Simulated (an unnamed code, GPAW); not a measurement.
# Polarisability and absorbance of two-dimensional Te2Pt, part 2 of 2

Aim: how much light one layer of Te2Pt absorbs, and at which energies. The cell is first relaxed with the unnamed code.

GPAW 26.7.0; DFT, RPBE, plane-wave PAW (GPAW data sets), scalar-relativistic, RPA, optical limit.

So far: The structure; Relaxation.

## (3) Ground state

First the ground state: is it a metal or has it a gap?

This step: DFT, RPBE, plane-wave PAW (GPAW data sets), scalar-relativistic, ground state (GPAW 26.7.0).

The cell differs from the one that the last finished run ended in (c 29.001 → 18.601 Å).

File gs.py:

```python
from ase import Atoms
from ase.dft.bandgap import bandgap
from gpaw import GPAW, PW, FermiDirac

atoms = Atoms(['Pt', 'Te', 'Te'],
              cell=[[4.05728755, 0.00000000, 0.00000000],
                    [-2.02864378, 3.51371409, 0.00000000],
                    [0.00000000, 0.00000000, 18.60050000]],
              scaled_positions=[[0.33333333, 0.66666667, 0.50000000],
                                [0.00000000, 0.00000000, 0.57470214],
                                [0.66666667, 0.33333333, 0.42529786]],
              pbc=[True, True, False])
atoms.calc = GPAW(mode=PW(400), xc='RPBE', kpts={'size': (6, 6, 1), 'gamma': True},
                  occupations=FermiDirac(0.05), maxiter=150, txt='gs.txt')
print('energy (eV)', atoms.get_potential_energy())
print('Fermi level (eV)', atoms.calc.get_fermi_level())
print('valence electrons', atoms.calc.get_number_of_electrons())
print('gap (eV)', bandgap(atoms.calc, output=None)[0])
print('direct gap (eV)', bandgap(atoms.calc, direct=True, output=None)[0])
atoms.calc.write('gs.gpw')
```

Command:

```bash
OMP_NUM_THREADS=1 python gs.py
```

Numbers of over 12 decimals in the logs are rounded to 6 here.

Output:

```text
__  _  _
 | _ |_)|_||  |
 |__||  | ||/\| - 26.7.0

Versions:
  Python: 3.12.14
  ASE:    3.29.0
  Numpy:  2.5.5
  Scipy:  1.18.1
  Libxc:  7.0.0

Input parameters:
  mode=PW(ecut=400.0),
  kpts=MonkhorstPack(size=(6, 6, 1), gamma=True),
  maxiter=150,
  occupations=Occupations(name='fermi-dirac', width=0.05, fixmagmom=False),
  xc=XC(name='RPBE')

Diagonalizing LCAO Hamiltonian
Converting LCAO to pw mode

       TePt

             Te

Atoms  # Å, Bohr magnetons
|   | symbol |         x |        y |         z |    initial magnetic moments |
| 0 |     Pt | -0.000000 | 2.342476 |  9.300250 | ( 0.0000,  0.0000,  0.0000) |
| 1 |     Te |  0.000000 | 0.000000 | 10.689747 | ( 0.0000,  0.0000,  0.0000) |
| 2 |     Te |  2.028644 | 1.171238 |  7.910753 | ( 0.0000,  0.0000,  0.0000) |

Unit cell  # Å
| periodic |         x |        y |         z |   lengths |     angles |
|      yes |  4.057288 | 0.000000 |  0.000000 |  4.057288 |  90.000000 |
|      yes | -2.028644 | 3.513714 |  0.000000 |  4.057288 |  90.000000 |
|       no |  0.000000 | 0.000000 | 18.600500 | 18.600500 | 120.000000 |

Number of symmetries: 1
Symmetry operations  # r_c * U_cc + t_c -> r_c
|   | kind |            matrix            |
| 0 |  E   |  1, 0, 0,  0, 1, 0,  0, 0, 1 |

BZ-sampling:
  Number of BZ points: 36
  Number of IBZ points: 20

  Monkhorst-Pack size: [6, 6, 1]
  Monkhorst-Pack shift: [0.083333, 0.083333, 0.0]

K-points  # in reciprocal-cell coordinates
|     |                                coordinates |     weight |
|   0 | (  0.00000000,   0.00000000,   0.00000000) | 0.02777778 |
|   1 | (  0.00000000,   0.16666667,   0.00000000) | 0.05555556 |
|   2 | (  0.00000000,   0.33333333,   0.00000000) | 0.05555556 |
|   3 | (  0.00000000,   0.50000000,   0.00000000) | 0.02777778 |
|   4 | (  0.16666667,  -0.33333333,   0.00000000) | 0.05555556 |
|   5 | (  0.16666667,  -0.16666667,   0.00000000) | 0.05555556 |
|   6 | (  0.16666667,   0.00000000,   0.00000000) | 0.05555556 |
|   7 | (  0.16666667,   0.16666667,   0.00000000) | 0.05555556 |
|   8 | (  0.16666667,   0.33333333,   0.00000000) | 0.05555556 |
|   9 | (  0.16666667,   0.50000000,   0.00000000) | 0.05555556 |
| ... |                                            |            |
|  19 | (  0.50000000,   0.50000000,   0.00000000) | 0.02777778 |

Plane wave coefficients: 4849
Cutoff: 400.0 eV

Spin-components: 1 (collinear spins)
Bands:           20
Projectors:      16
Spin-degeneracy: 2
Datatype:        complex128

Parallelization:
  kpt:    1
  domain: 1
  band:   1

Density:
  Valence electrons: 28.0
  Components: 1
  Grid points: [20 20 90]
  Charge: 0.0  # |e|

Potential:
  Grid points: [20 20 90]

species:
  Pt:
    name:    Platinum
    id:
    Z:       78.0
    valence: 16
    core:    62
    charge:  0.0  # [|e|]
    compensation charges:
      type: gauss
      rc: 0.41  # [Å]
      lmax: 2
    cutoffs:
      filter: 2.26  # [Å]
      core: 2.26  # [Å]
    projectors
    | kind |    occ | energy [eV] | rcut [Å] |
    |   6s |  1.000 |      -5.516 |    1.307 |
    |   5p |  6.000 |     -55.971 |    1.371 |
    |   6p |  0.000 |      -0.856 |    1.371 |
    |   5d |  9.000 |      -6.087 |    1.307 |
    |    s |        |      21.695 |    1.307 |
    |    d |        |      21.125 |    1.307 |

    Using partial waves for Pt as LCAO basis

  Te:
    name:    Tellurium
    id:
    Z:       52.0
    valence: 6
    core:    46
    charge:  0.0  # [|e|]
    compensation charges:
      type: gauss
      rc: 0.36  # [Å]
      lmax: 2
    cutoffs:
      filter: 2.09  # [Å]
      core: 3.17  # [Å]
    projectors
    | kind |    occ | energy [eV] | rcut [Å] |
    |   5s |  2.000 |     -15.026 |    1.180 |
    |   5p |  4.000 |      -5.917 |    1.196 |
    |    s |        |      12.185 |    1.180 |
    |    p |        |      21.294 |    1.196 |
    |    d |        |       0.000 |    1.238 |

    Using partial waves for Te as LCAO basis

Reference energy: -869989.524291  # eV

eigensolver:
  PPCG
  Converge bands: occupied
  niter=2

density mixing:
  MSR1-Mixer
  Pratt-step length: 0.05
  Maximum mixing coefficient: 0.75
  Old densities: 10
  SVD Regularization: 0.005
  Good broyden scale: 1.0
  Trust region scale: 1.0
  Backstep threshold: 4.0
  History deletion threshold: 6.0
  Fourier metric: weight=20.0, sigma=0.015

occupation numbers:
  Fermi-Dirac:
    width: 0.0500  # eV

poisson solver:
  ecut: 3200.0  # eV

xc functional:
  name: RPBE with 2 nearest neighbor stencil

convergence criteria:
- Maximum [total energy] change in last 3 cyles: 0.0005 eV / valence electron
- Maximum integral of absolute [dens]ity change: 0.0001 electrons / valence electron
- Maximum integral of absolute [eigenst]ate change: 4e-08 eV^2 / valence electron
maximum number of iterations: 150

SCF iterations
|iter     |      energy | eigst |  dens |
|iter:   1||  -13.197481 | +0.18 |       |
|iter:   2||  -13.026423 | -1.43 | -1.12 |
|iter:   3||  -12.701657 | -1.61 | -1.17 |
|iter:   4||  -12.676408 | -2.48 | -1.50 |
|iter:   5||  -12.673385 | -2.79 | -1.92 |
|iter:   6||  -12.673434c| -3.39 | -2.52 |
|iter:   7||  -12.673743c| -3.85 | -2.96 |
|iter:   8||  -12.673667c| -4.43 | -3.13 |
|iter:   9||  -12.673677c| -4.76 | -3.64 |
|iter:  10||  -12.673679c| -5.27 | -4.32c|
|iter:  11||  -12.673680c| -5.64 | -4.78c|
|iter:  12||  -12.673680c| -6.13 | -5.57c|
|iter:  13||  -12.673680c| -6.52 | -5.86c|
|iter:  14||  -12.673680c| -7.02 | -6.17c|
|iter:  15||  -12.673680c| -7.43c| -6.41c|

Converged in 15 steps
Energy contributions relative to reference atoms: (reference = -869989.524291)

Energy contributions:
  Kinetic:          -3.892045
  Coulomb:           0.433380
  Zero:             -0.214896
  External:          0.000000
  Xc:               -9.000112
  Entropy:          -0.000013
  Spinorbit:         0.000000
  ----------------------------
  Free energy:     -12.673686
  Extrapolated:    -12.673680

dipole moment: (-7.734228, -15.466962, -0.000520)  # |e|*Ang

Fermi level: -0.707
Eigenvalues  # (at kpt = [0.000, 0.000, 0.000])
| band index |      eig [eV] | occ [0-2] |
|          0 |       -54.181 |     2.000 |
|        ... |               |           |
|          6 |        -6.045 |     2.000 |
|          7 |        -6.017 |     2.000 |
|          8 |        -4.349 |     2.000 |
|          9 |        -4.349 |     2.000 |
|         10 |        -2.973 |     2.000 |
|         11 |        -1.717 |     2.000 |
|         12 |        -1.173 |     2.000 |
|         13 |        -1.173 |     2.000 |
|         14 |         1.086 |     0.000 |
|         15 |         1.086 |     0.000 |
|         16 |         2.577 |     0.000 |
|         17 |         2.937 |     0.000 |
|         18 |         3.485 |     0.000 |
|         19 |         3.676 |     0.000 |

Gap: 1.001 eV
Transition (v -> c):
  (s=0, k=0, n=13, [0.00, 0.00, 0.00]) -> (s=0, k=1, n=14, [0.00, 0.17, 0.00])
Direct/indirect transitions are different
Direct gap: 1.191 eV
Transition at: (s=0, k=1, n=13, [0.00, 0.17, 0.00])
vacuum-level: 3.586  # V

--- standard output ---
energy (eV) -12.673680
Fermi level (eV) -0.707168
valence electrons 28.0
gap (eV) 1.001212
direct gap (eV) 1.191456
```

Read-outs, printed or worked out from the files:

```
energy                 : -12.67 eV
Fermi energy           : -0.7072 eV
gap on the k-mesh      : 1.001 eV
direct gap on the mesh : 1.191 eV
electrons              : 28
```

There is a gap, 1.00 eV on this mesh (points off the mesh can give less), so no carriers' term is needed.

## (4) Bands for the response

The response needs many more empty bands than the density does.

This step: DFT, RPBE, plane-wave PAW (GPAW data sets), scalar-relativistic, bands at fixed density (GPAW 26.7.0).

File nscf.py:

```python
from ase.dft.bandgap import bandgap
from gpaw import GPAW, FermiDirac

calc = GPAW('gs.gpw').fixed_density(kpts={'size': (18, 18, 1), 'gamma': True}, nbands=39, convergence={'bands': 33},
                                    occupations=FermiDirac(0.001), txt='nscf.txt')
print('gap (eV)', bandgap(calc, output=None)[0])
print('direct gap (eV)', bandgap(calc, direct=True, output=None)[0])
calc.write('full.gpw', mode='all')
```

Command:

```bash
OMP_NUM_THREADS=1 python nscf.py
```

Output:

```text
Diagonalizing LCAO Hamiltonian
Converting LCAO to pw mode
convergence criteria:
- Maximum integral of absolute [eigenst]ate change: 4e-08 eV^2 / valence electron
maximum number of iterations: 150

SCF iterations
|iter     |      energy | eigst |  dens |
|iter:   1||             | +2.94 |       |
|iter:   2||             | +1.40 |       |
|iter:   3||             | +0.31 |       |
|iter:   4||             | -0.57 |       |
|iter:   5||             | -1.37 |       |
|iter:   6||             | -2.01 |       |
|iter:   7||             | -2.68 |       |
|iter:   8||             | -3.26 |       |
|iter:   9||             | -3.89 |       |
|iter:  10||             | -4.50 |       |
|iter:  11||             | -5.16 |       |
|iter:  12||             | -5.76 |       |
|iter:  13||             | -6.38 |       |
|iter:  14||             | -6.93 |       |
|iter:  15||             | -7.43c|       |
SCF steps: 15
  __  _  _
 | _ |_)|_||  |
 |__||  | ||/\| - 26.7.0

Versions:
  Python: 3.12.14
  ASE:    3.29.0
  Numpy:  2.5.5
  Scipy:  1.18.1
  Libxc:  7.0.0

Input parameters:
  mode=PW(ecut=400.0),
  convergence={'bands': 33},
  gpts=array([20, 20, 90]),
  kpts=MonkhorstPack(size=(18, 18, 1), gamma=True),
  maxiter=150,
  nbands=39,
  occupations=Occupations(name='fermi-dirac', width=0.001, fixmagmom=False),
  parallel={},
  xc=XC(name='RPBE')

--- standard output ---
gap (eV) 0.774003
direct gap (eV) 1.002744
```

Numbers from this step:

```
gap on the k-mesh      : 0.7740 eV
direct gap on the mesh : 1.003 eV
```

## (5) Dielectric function, RPA

Local fields let the induced charge screen the field inside the cell, which as a rule lowers ε, most along directions where the density is uneven.

This step: DFT, RPBE, plane-wave PAW (GPAW data sets), scalar-relativistic, RPA, optical limit (GPAW 26.7.0).

File df.py:

```python
from gpaw.response.df import DielectricFunction

df = DielectricFunction('full.gpw', frequencies={'type': 'nonlinear', 'domega0': 0.03, 'omega2': 8},
                        ecut=50,
                        eta=0.1,
                        nbands=33,
                        truncation='2D',
                        txt='df.txt')
for direction in ['x', 'z']:
    df.get_polarizability(xc='RPA', direction=direction, filename=f'df_{direction}.csv')
```

Command:

```bash
OMP_NUM_THREADS=1 python df.py
```

Output:

```text
Using integrator: PointIntegrator
NonLinearFrequencyDescriptor(from 0.000 to 65.392 eV, 498 points)
Nonperiodic BCs:  [False False  True]
Using integrator: PointIntegrator
NonLinearFrequencyDescriptor(from 0.000 to 65.392 eV, 498 points)
Nonperiodic BCs:  [False False  True]

Calculating chi0 body with:
    Ground state adapter containing:
    Number of spins: 1
    Number of kpoints: 324
    Number of irreducible kpoints: 164
    Number of completely occupied states: 14
    Number of partially occupied states: 14

    Linear response parametrization:
    q_c: [0.0, 0.0, 0.0]
    Number of frequency points: 498
    Planewave cutoff: 50.0
    Number of bands: 33
    Number of planewaves: 219
    Broadening (eta): 0.1

Integrating chi0 body.

Symmetries of q_c:
    Direct symmetries (Uq -> q): 1
    Indirect symmetries (TUq -> q): 1
In total 2 allowed symmetries.

164 groups of equivalent kpoints. 49.382716% reduction.

Integral kind: spectral function

Calculating chi0 optical extensions with:
    Ground state adapter containing:
    Number of spins: 1
    Number of kpoints: 324
    Number of irreducible kpoints: 164
    Number of completely occupied states: 14
    Number of partially occupied states: 14

    Linear response parametrization:
    Number of frequency points: 498
    Planewave cutoff: 50.0
    Number of bands: 33
    Number of planewaves: 219
    Broadening (eta): 0.1
Integrating chi0 head and wings.

Symmetries of q_c:
    Direct symmetries (Uq -> q): 1
    Indirect symmetries (TUq -> q): 1
In total 2 allowed symmetries.

164 groups of equivalent kpoints. 49.382716% reduction.

Integral kind: spectral function wings
```

This step gave:

| Quantity | Value |
| --- | --- |
| static polarisability along x | 10.23 Å |
| strongest absorbance peak | 5.205 eV |
| peak absorbance | 16.52 % |

The absorbance of the free sheet, E ∥ x has structure finer than the step of the table below, so its rows give means over 0.2 eV, whole bins alone (the curve runs from 0 to 9.09 eV). Peaks (eV: height): 1.45: 11.6, 2.24: 10.4, 3.38: 10.9, 5.22: 16.5, 8.83: 7.12.

Values under the direct gap are tails of Lorentzian lines. Absorbance of the free sheet, E ∥ x against photon energy; means over each step:

```
photon energy (eV)  absorbance of the free sheet, E ∥ x (%)
               0.2                                   0.0232
               0.4                                    0.102
               0.6                                    0.316
               0.8                                     1.09
               1.0                                     4.51
               1.2                                     8.57
               1.4                                     10.9
               1.6                                     9.85
               1.8                                     10.3
               2.0                                     8.00
               2.2                                     9.67
               2.4                                     9.38
               2.6                                     9.64
               2.8                                     9.08
               3.0                                     8.19
               3.2                                     8.66
               3.4                                     10.2
               3.6                                     7.40
               3.8                                     5.98
               4.0                                     5.41
               4.2                                     5.51
               4.4                                     7.20
               4.6                                     10.1
               4.8                                     11.0
               5.0                                     14.1
               5.2                                     16.2
               5.4                                     15.6
               5.6                                     14.9
               5.8                                     14.3
               6.0                                     12.3
               6.2                                     10.2
               6.4                                     8.09
               6.6                                     6.06
               6.8                                     6.25
               7.0                                     5.55
               7.2                                     5.22
               7.4                                     4.39
               7.6                                     4.31
               7.8                                     4.28
               8.0                                     4.57
               8.2                                     5.16
               8.4                                     5.78
               8.6                                     6.11
               8.8                                     6.91
```

The Im polarisability per area has structure finer than the step of the table below, so its rows give means over 0.25 eV, whole bins alone (the curve runs from 0 to 9.09 eV). Peaks (eV: height): E ∥ x 1.451: 14.3, 2.243: 8.13, 5.173: 6.02; E ∥ z 3.510: 0.0629, 4.654: 0.167, 5.969: 0.135, 7.496: 0.132.

Values under the direct gap are tails of Lorentzian lines. The Im polarisability per area by photon energy; means over each step:

```
photon energy (eV)  E ∥ x (Å)  E ∥ z (Å)
              0.25      0.215     3.0e-4
              0.50      0.565     6.4e-4
              0.75       1.64    0.00106
              1.00       7.31    0.00175
              1.25       12.8    0.00341
              1.50       12.6    0.00756
              1.75       10.1     0.0171
              2.00       7.04     0.0256
              2.25       7.63     0.0358
              2.50       6.44     0.0257
              2.75       6.01     0.0266
              3.00       4.69     0.0294
              3.25       4.86     0.0380
              3.50       4.49     0.0554
              3.75       2.79     0.0466
              4.00       2.25     0.0432
              4.25       2.28     0.0568
              4.50       3.33      0.135
              4.75       4.03      0.140
              5.00       5.16      0.106
              5.25       5.76     0.0886
              5.50       5.24     0.0936
              5.75       4.62      0.106
              6.00       3.71      0.129
              6.25       2.75      0.127
              6.50       1.78      0.117
              6.75       1.54      0.114
              7.00       1.33      0.110
              7.25       1.14      0.118
              7.50      0.942      0.128
              7.75      0.908      0.122
              8.00      0.943      0.114
              8.25       1.07      0.111
              8.50       1.17      0.150
              8.75       1.29      0.149
```

Re polarisability per area against photon energy:

```
photon energy (eV)  E ∥ x (Å)  E ∥ z (Å)
              0.00       10.2      0.421
              0.25       10.5      0.422
              0.50       11.3      0.423
              0.75       13.4      0.425
              1.00       16.4      0.428
              1.25       10.5      0.433
              1.50       3.27      0.439
              1.75       2.82      0.447
              2.00       1.01      0.448
              2.25       1.35      0.433
              2.50      0.617      0.434
              2.75     -0.584      0.441
              3.00      0.233      0.453
              3.25      0.385      0.457
              3.50      -1.66      0.456
              3.75     -0.757      0.452
              4.00     0.0638      0.466
              4.25       1.28      0.507
              4.50       2.08      0.508
              4.75       1.37      0.413
              5.00       1.68      0.419
              5.25     -0.390      0.426
              5.50      -1.40      0.454
              5.75      -1.98      0.456
              6.00      -2.91      0.438
              6.25      -2.73      0.430
              6.50      -2.58      0.431
              6.75      -1.85      0.424
              7.00      -1.77      0.440
              7.25      -1.59      0.439
              7.50      -1.23      0.439
              7.75     -0.989      0.441
              8.00     -0.736      0.442
              8.25     -0.578      0.470
              8.50     -0.580      0.481
              8.75     -0.529      0.474
              9.00     -0.733      0.480
```

## (6) Summary of results

| Property | Result |
| --- | --- |
| static polarisability along x | 10.2 Å |
| strongest absorbance peak | 5.21 eV |
| peak absorbance | 16.5 % |

**Reading.** At this level (RPBE, RPA) the Te2Pt sheet has a static in-plane polarisability of 10.23 Å and absorbs 10.4 % of green light at normal incidence. In the base run the highest peak of the absorbance is 16.5 % of normally incident light, at 5.21 eV (E ∥ x, up to 9 eV). On the mesh the gap is 0.77 eV and the least direct gap 1.00 eV, so on this mesh the band edges lie at different points. Excitons and phonon-assisted transitions are missing; RPBE gaps are as a rule too small, which pulls the onset down and the polarisability up. Spin-orbit coupling is left out although heavy atoms are present. The sum runs over mesh points, so small or evenly spaced maxima can still be ripples of the mesh. The curves end at 9 eV, about where the summed bands run out. GPAW gives the polarisability directly, with the Coulomb interaction cut off across the sheet. In this version of GPAW the matrix elements of the optical limit are incomplete, which can lower ε − 1 by up to a tenth where first-row anions or d states rule, and shift it by more in d metals.

[Machine, clock and banner lines and Python warnings are left out of the logs.]

[Logs are printed without paths, hosts, clocks, repeated set-up lines and the standing remarks that a program may print on its own settings, such as how far it seeks lower states.]

[Hosts, paths, dates, database ids (printed as entryN), source tags and the programs' standing remarks are cut or masked in the printed files.]
